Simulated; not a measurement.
# Charge state −1 of H_S in MgSc2S4 (Fd-3m), part 2 of 2

How does the lattice of MgSc2S4 (Fd-3m) respond to H_S at charge −1, and which states lie at the filling edge? The model is a cell of 56 host atoms with 1 S taken out and 1 H put in.

Plane-wave PAW DFT, PBEsol; relaxation and single points of a defect supercell at fixed charge in a uniform background.

So far: Set-up; Relaxation, PBEsol.

## Step 3: Single point on the relaxed structure

Level of this step: plane-wave PAW DFT, PBEsol; single point of a charged defect supercell on the structure relaxed with PBEsol.

The relaxed structure is kept and the sampling changed to a 2×2×2 shifted mesh. This run also reports how far each state near the gap is spread.

The sampling is now a 2×2×2 shifted mesh.

File qm1.point/input.yaml:

```yaml
crystal:
  checkpoint: "../qm1.relax.run"
  host: checkpoint
total_charge: -1
basis:
  ecutwfc: 420
  xc_grid: 2
hamiltonian:
  xc: pbesol
kpoints:
  mp_grid: { grid: [2, 2, 2], shift: [0.5, 0.5, 0.5] }
scf:
  occupations: { method: fermi_dirac, width: 0.01 }
  max_iter: 60
output:
  forces: true
  eigenvalues: true
  charged_corrections:
    epsilon: 6.61
    static_epsilon: 15.67
    defect_position: [0.383083, 0.616917, 0.616917]
  eigenstates: { localisation: true }
  populations: true
  band_densities: [{ bands: [v1, v1] }, { bands: [c1, c1] }]
  write_density: true
  write_potential: true
  volumetric_format: npy
checkpoint:
  read: "../qm1.relax.run"
  write: "../qm1.point.run"
  compress: false
  write_wavefunctions: false
  write_every: 100000
```

Command:

```
dft run input.yaml --threads 4 --pin off --max-ram 7536MiB --backend cpu --events-out ev --progress --plain --runs-dir out
```

Numbers of over 12 decimals in the logs are rounded to 6 here.

The program printed:

```text
[...]
crystal.checkpoint: the structure is that of <dir>, a `relax` run, at its step 13: its result, under pbesol at a charge of -1 e; 56 atoms read, 0 with a starting moment; crystal.structure_sha256 for this input is
[...]
Crystal: 56 atoms, lattice volume = 1184.527 Å³
Basis set: ecut = 420 eV, 23031 PW (Γ), exchange–correlation on 144×144×144 points (8 copies of the dense FFT grid, shifted against one another)
Bands: 278, of which v1, the nominal top of the filled ones, is band 222 counted from 1 (221 counted from 0)
Symmetry: 1 space group operations
[...]
k-points: 4 of 8 (time reversal used)
[...]
Stability of the state it starts from, as read at its close in the unpolarized treatment: not read negative (Ritz values of 1 − χ₀K, real part plus size of imaginary part, from 1.1 to 1.3, by its mixing steps under no symmetry)
[...]
iter 1 solved again at ethr=3.23e-6 eV; its pass at ethr=3.10e-3 eV (dr2=1.43e-2 eV) is discarded
[...]
SCF iter   7: F=-76616.817590 eV  HF=-76616.817590 eV  |F-HF|=1.64e-8  |Δ(HF+E_count)|=   8.89e-8  Δρ=1.28e-6  dr2=2.90e-8  ethr=2.25e-11  ⟨swp⟩=12.5  Hψ=7241  notcnv=0
SCF 1 converged in 7 iterations: F = -76616.817590 eV  dr2 = 2.90e-8
[...]
SCF converged after 7 iterations
Free energy (F): -76616.817590 eV
[...]
Internal energy: -76616.814521 eV  (E = F + TS)
E sigma→0 (E₀):  -76616.816055 eV
Entropy (-TS):   -0.003069 eV (-0.055 meV/atom)
Fermi energy:    7.702083 eV
[...]
--- Forces (eV/Å), atoms counted from 1 ---
  atom   1  Mg     0.00886974     0.00422794     0.00461029
  atom   2  Mg     0.01422307     0.00612500     0.00650863
  [... 3 atoms left out ...]
  atom   6  Mg     0.01144448    -0.00819003    -0.00858227
  [... 5 atoms left out ...]
  atom  12  Sc    -0.05682234     0.01296148     0.01337238
  atom  13  Sc     0.06034388     0.03312781     0.00377421
  [... 4 atoms left out ...]
  atom  18  Sc     0.06245190     0.00334526     0.03332118
  [... 7 atoms left out ...]
  atom  26  H      0.00909762    -0.01247555    -0.01216304
  [... 2 atoms left out ...]
  atom  29  S     -0.02691767    -0.04438982    -0.00782174
  atom  30  S     -0.03037065    -0.00773459    -0.04167224
  [... 9 atoms left out ...]
  atom  40  S      0.00622437     0.02257322    -0.02106632
  atom  41  S      0.00740830     0.00268005     0.00074300
  [... 13 atoms left out ...]
  atom  55  S      0.00736815    -0.01862232     0.02309746
  [... 1 atom left out ...]
  max |Σ_I F_I| component: 1.33e-5 eV/Å
--- Charged-cell corrections in eV (Makov–Payne, q = -1.000 e, ε = 6.610 of the electrons, 15.670 with the ions) ---
[...]
E_corr1          = +0.292086  (monopole, q²α_M/2εL)
  F Makov-Payne    = n/a  (the rows are of the electrons' constant alone; dft place-levels tells what screens the charge)
[...]
--- Band table (eV) ---
[...]
[... further k-points left out ...]
--- Löwdin populations: 56 sites ---
  site symbol       q [e]
     0     Mg      8.5833
     1     Mg      8.5896
  [... 3 atoms left out ...]
     5     Mg      8.6091
  [... 5 atoms left out ...]
    11     Sc     10.2193
    12     Sc     10.2203
  [... 4 atoms left out ...]
    17     Sc     10.2203
  [... 7 atoms left out ...]
    25      H      1.4897
  [... 2 atoms left out ...]
    28      S      6.7226
    29      S      6.7226
  [... 9 atoms left out ...]
    39      S      6.7186
    40      S      6.7199
  [... 13 atoms left out ...]
    54      S      6.7187
  [... 1 atom left out ...]
  spilling = 0.005195 (of n_electrons = 444.000000)
--- Band densities, each state counted as filled ---
  window                                       electrons  max residual (eV)  cut levels
  bands: [v1, v1]                               2.000000             2.6e-9           0
  bands: [c1, c1]                               2.000000             4.0e-6           0
```

Elapsed: 92 s, on 4 threads of Arm Neoverse V2, shared host; peak memory 5.3 GiB.

Under PBEsol at a 2×2×2 shifted mesh the largest force component on this structure is 0.06 eV/Å.

States next to the filling edge at the first k-point, on the run's own zero (eigenstates.tsv). The participation number counts the atoms that a state is spread over, of 56; bands count from 0.

| spin | band | energy (eV) | occupation | participation | largest share on | share |
| --- | --- | --- | --- | --- | --- | --- |
| both | 216 | 5.236 | 2.00 | 34.1 | S35 | 0.05 |
| both | 217 | 5.302 | 2.00 | 26.0 | S31 | 0.09 |
| both | 218 | 5.350 | 2.00 | 29.5 | S29 | 0.07 |
| both | 219 | 5.591 | 2.00 | 32.1 | S32 | 0.06 |
| both | 220 | 5.593 | 2.00 | 31.0 | S32 | 0.06 |
| both | 221 | 7.660 | 1.97 | 37.0 | Sc9 | 0.05 |
| both | 222 | 7.742 | 0.04 | 28.6 | Sc17 | 0.06 |
| both | 223 | 7.764 | 0.00 | 29.2 | Sc20 | 0.06 |
| both | 224 | 7.923 | 0.00 | 28.9 | Sc16 | 0.06 |
| both | 225 | 7.955 | 0.00 | 31.3 | Sc23 | 0.05 |
| both | 226 | 7.965 | 0.00 | 30.5 | Sc14 | 0.06 |

Under PBEsol at the first k-point of a 2×2×2 shifted mesh, the highest filled state is spread over 37 of 56 atoms, and the lowest empty one, 0.08 eV above it, is spread over 29 of 56 atoms.

Löwdin populations of the atoms near the centre, and their excess over far atoms of the same element, which can also hold differences between inequivalent host sites (the log counts sites from 0):

| atom | distance from the centre (Å) | electrons | excess |
| --- | --- | --- | --- |
| H26 | 0.05 | 1.490 | - |
| Mg6 | 2.10 | 8.609 | 0.022 |
| Sc18 | 2.67 | 10.220 | 0.009 |
| Sc13 | 2.67 | 10.220 | 0.009 |
| Sc12 | 2.71 | 10.219 | 0.008 |
| S40 | 3.42 | 6.719 | 0.004 |
| S55 | 3.42 | 6.719 | 0.004 |
| S41 | 3.43 | 6.720 | 0.005 |

Smooth density of the highest filled band in the ac plane at fractional y = 0.617, through the centre, with atoms of Sc and H and S within 0.45 Å of it.

Ten steps, logarithmic in the rise over the least value, from '0' (0.00 × 1e-2 Å⁻³) to '9' (4.26 × 1e-2 Å⁻³), each cell a mean:
```
332123320001233333311234552454
321232100001223344422345677985
122122210001111234423333589972
333244321111000012222212488864
322134332211000012321123454665
210023322211001123321222212444
100012222211011245522332112332
000011111111111246776531122210
111111111112211236998532332332
322110000112222348998644323554
332100001111222346645543212444
333210012222233333223432101334
344310123433443211233210001233
344532235667864212222100001122
234422334689962222122110001111
012222211589853332244321111000
123321123566764321133332211000
234311223323543210022333221001
455413322123432100012233331012
467766421123320000011223342233
237997211222321111111112332232
259987543324543221110000122111
457756543213444332100001233112
444224432002344333200023332133
```
Columns run along a (10.6 Å), rows up along c (10.6 Å). Atoms in or near the plane, at fractional coordinates: Sc at (0.12, 0.12), Sc at (0.64, 0.63), Sc at (0.37, 0.37), Sc at (0.88, 0.88), H at (0.38, 0.62), S at (0.88, 0.12), S at (0.37, 0.13), S at (0.87, 0.63), S at (0.12, 0.88), S at (0.61, 0.39), S at (0.13, 0.37), S at (0.63, 0.87).

Smooth density of the lowest empty band in the ac plane at fractional y = 0.617, through the centre, with atoms of Sc and H and S within 0.45 Å of it.

Ten steps, logarithmic in the rise over the least value, from '0' (0.000 Å⁻³) to '9' (0.054 Å⁻³), each cell a mean:
```
332123321000001111001235663344
221123210000000122212345787664
111011100000000012213333699862
332123210000000012212113699985
432122211100011123321234565776
321001211111112234321333323554
210001111111122346633443213443
100000111001122358987643213442
000000011001112347999643322331
000000011111112235788643331331
100000112211122234356643211221
110000122322222221134432100111
111101234443332210123321000001
112312235776542111122100000000
012212234799731122022100000000
012212212699964332133210000000
233321224677765321122211000001
344312333444554310011111100012
456524433223443200001112221023
568877532124431000000012332233
358998422221210000000001231233
136898643333321000000000122011
345477643322221100000012343112
333135442111111110000123442123
```
Columns run along a (10.6 Å), rows up along c (10.6 Å). Atoms in or near the plane, at fractional coordinates: Sc at (0.12, 0.12), Sc at (0.64, 0.63), Sc at (0.37, 0.37), Sc at (0.88, 0.88), H at (0.38, 0.62), S at (0.88, 0.12), S at (0.37, 0.13), S at (0.87, 0.63), S at (0.12, 0.88), S at (0.61, 0.39), S at (0.13, 0.37), S at (0.63, 0.87).

Electrostatic potential energy in the ac plane at fractional y = 0.617, through the centre, with atoms of Sc and H and S within 0.45 Å of it. With pseudopotentials it is smooth inside the atoms' cores, unlike the true potential.

Ten even steps from '_' (-41 eV) to '@' (11 eV), each cell a mean:
```
@@@@%%####%%@@@@@@@@@@@@@@@@@@@@@@@@%%%%@@@@@@@@%%##**##%%@@
@@%%==::::++%%@@@@@@@@@@@@@@@@@@@@##====++%%@@%%**--..::++%%
%%**::----::##@@@@@@@@@@@@@@@@@@%%--::::::**%%##==______--##
%%##--::::--##@@@@@@@@@@@@@@@@@@%%--::::::**%%%%++..____==##
@@@@##++++##@@@@@@@@@@@@@@@@@@@@@@##====++%%@@%%##++==++##%%
@@@@@@@@@@@@@@@@%%@@@@@@@@@@@@@@@@@@%%%%%%@@@@@@@@%%%%%%@@@@
@@@@@@@@@@@@@@%%%%@@@@@@@@@@@@@@@@%%##**##%%@@@@%%######@@@@
@@@@@@@@@@@@@@@@@@@@@@@@@@@@@@@@%%++::..::**%%%%**--::--**@@
@@@@@@@@@@@@@@@@@@@@##--**@@@@%%##--______==##%%==::--::==%%
@@@@@@@@@@@@@@@@@@@@##--**@@@@@@##==______++%%%%++::::::**@@
@@@@@@@@@@@@@@@@@@@@@@@@@@@@@@@@%%##++++++##%%@@%%##**##%%@@
@@@@@@@@@@@@@@@@@@@@@@@@@@@@@@@@@@%%%%%%%%@@@@@@@@@@@@@@@@@@
@@@@@@%%%%@@@@@@@@%%####%%%%@@@@%%##**##%%@@@@@@@@@@@@@@@@@@
@@%%##==--++%%@@%%**==--==##%%%%**::::::++%%@@@@@@@@@@@@@@@@
@@%%==::::::++%%##--______==##%%++::--::--%%@@@@@@@@@@@@@@@@
@@%%==::::::**%%##--______==##%%##--::::++%%@@@@@@@@@@@@@@@@
@@@@##++==**%%@@%%**==--==##%%@@@@######%%@@@@@@@@@@@@@@@@@@
@@@@@@%%%%%%@@@@@@%%%%##%%%%@@@@@@@@@@@@@@@@@@@@@@@@@@@@@@@@
@@@@%%####%%%%@@@@%%####%%@@@@@@@@@@@@@@@@@@@@@@@@@@%%@@@@@@
@@##==::::==##%%%%**--::--##@@@@@@@@@@@@@@@@@@@@%%++--==**%%
%%**..____..**%%%%--::--..++%%@@@@@@@@@@@@@@@@@@**::--::--##
%%**::____::**%%%%++::::::**@@@@@@@@@@@@@@@@@@@@**::::::--##
@@%%**====**%%@@@@%%****##%%@@@@@@@@@@@@@@@@@@@@%%++====##@@
@@@@%%%%%%%%@@@@@@@@@@@@@@@@@@@@@@@@@@@@@@@@@@@@@@%%%%%%@@@@
```
Columns run along a (10.6 Å; values clipped at the 3rd and 97th percentile), rows up along c (10.6 Å). Atoms in or near the plane, at fractional coordinates: Sc at (0.12, 0.12), Sc at (0.64, 0.63), Sc at (0.37, 0.37), Sc at (0.88, 0.88), H at (0.38, 0.62), S at (0.88, 0.12), S at (0.37, 0.13), S at (0.87, 0.63), S at (0.12, 0.88), S at (0.61, 0.39), S at (0.13, 0.37), S at (0.63, 0.87).

From the caveats of place-levels on the PBEsol run of this state at a 2×2×2 shifted mesh, each cut to its opening words:

- charge −1: it parts from the run at its places by a charge that spreads by about 4.4 Å along one vector (1.8 Å or more is wide), by its potential at epsilon 6.61, taken [...]
- charge −1: a band-filling correction moves a carrier to the host's band edge, which changes its energy by -0.701 eV
- charge −1: its displacements don't fall off away from the defect: farther atoms stand 0.013 Å off the host's places

## Step 4: Summary of results

```
charge                                                                 : −1
total moment                                                           : none, the run has no spin polarisation
energy gained in the first finished relaxation of this state as set up : 0.73 eV, from the randomly displaced start
largest displacement from the ideal sites                              : 0.34 Å
neighbours of H26                                                      : Mg 2.07, Sc 2.66, Sc 2.67, Sc 2.76, S 3.43, S 3.46, S 3.46 Å
move of H26 off its site                                               : 0.05 Å
highest filled state at the first k-point                              : spread over 37 of 56 atoms
lowest empty state at the first k-point                                : 0.08 eV above it, spread over 29 of 56 atoms
```

In words: At charge −1 the cell relaxes by 0.73 eV from its start (a figure that depends in part on that start) in its first finished relaxation; after the last one (PBEsol) atoms stand up to 0.34 Å from the ideal sites; at the first k-point the highest filled state is spread over 37 of 56 atoms and the lowest empty one lies 0.08 eV above it. place-levels (PBEsol) holds charge −1 at 0 μB (lowest) and 2 μB (0.06 eV over the lowest), and puts (0/−1) at 1.46 eV (with band filling) (no change of the lowest state) above the valence top, with a gap of 1.46 eV. The energy fell by 0.728 eV from the randomly displaced start; against the sites as typed, Mg6 ends farthest off, by 0.34 Å, once the mean shift is taken out. Against a neutral run at the same places, place-levels reads the difference in charge as wide (4.42 Å where it is widest against the cell, wide from 1.83 Å); the carrier so read can be that of either run. Under PBEsol at a 2×2×2 shifted mesh, the place-levels run that reads this state adds a band-filling term of -0.70 eV, which it does where it finds carriers beyond a band edge of the host. Limits: PBEsol makes the gap too small and tends to spread out bound carriers.

[Logs are printed without paths, hosts, clocks, repeated set-up lines and the standing remarks that a program may print on its own settings, such as how far it seeks lower states.]

[Hosts, paths, dates, database ids (printed as entryN), source tags and the programs' standing remarks are cut or masked in the printed files.]

[A defect's name tells the site on which it was built; relaxed atoms can leave that site.]

[For some hosts the program warned that the k-mesh of the response run may be too coarse for force constants and the static dielectric constant; such warnings are not shown here.]
